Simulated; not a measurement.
An input for the program (PbI2 (P6_3mc)):

```yaml
crystal:
  lattice:
    - [4.557, 0.0, 0.0]
    - [-2.2785, 3.946477765, 0.0]
    - [0.0, 0.0, 13.958]
  atoms:
    - { symbol: Pb, position: [0.3333333333, 0.6666666667, 0.0] }
    - { symbol: Pb, position: [0.6666666667, 0.3333333333, 0.5] }
    - { symbol: I, position: [0.3333333333, 0.6666666667, 0.367] }
    - { symbol: I, position: [0.6666666667, 0.3333333333, 0.867] }
    - { symbol: I, position: [0.0, 0.0, 0.633] }
    - { symbol: I, position: [0.0, 0.0, 0.133] }
kpoints:
  mp_grid: { grid: [6, 6, 2] }
hamiltonian:
  xc: lda
scf:
  occupations: { method: fixed }
  n_extra_bands: 172
output:
  optics: { e_range: [0, 25], de: 0.1, sigma: 0.2 }
```

```sh
dft run input.yaml --threads 3 --pin off --max-ram 64512MiB --backend cuda --events-out ev --progress --plain --runs-dir out --devices 1 --max-vram 24GiB  # rebuilt from the run's record
```

Q: How long will it take on 1 × NVIDIA H100 80GB HBM3 (shared by 3 runs) with 3 threads of AMD EPYC 7R13 (Zen 3), shared host, and how much memory?

It took 59 s; on shared hardware allow 30 s to 2 min. Peak host memory was 2.7 GiB.

[Paths, hosts, dates, memory and timing lines, banners, echoed tables and standing remarks are left out of the program output.]

[Logs are printed without paths, hosts, clocks, repeated set-up lines and the standing remarks that a program may print on its own settings, such as how far it seeks lower states.]

[Runs of the session that timed out or met a known fault of the program may be left out.]

[Cells called generated may have been cut or substituted from an entry of the Crystallography Open Database or the Materials Project.]

[Hosts, paths, dates, database ids (printed as entryN), source tags and the programs' standing remarks are cut or masked in the printed files.]
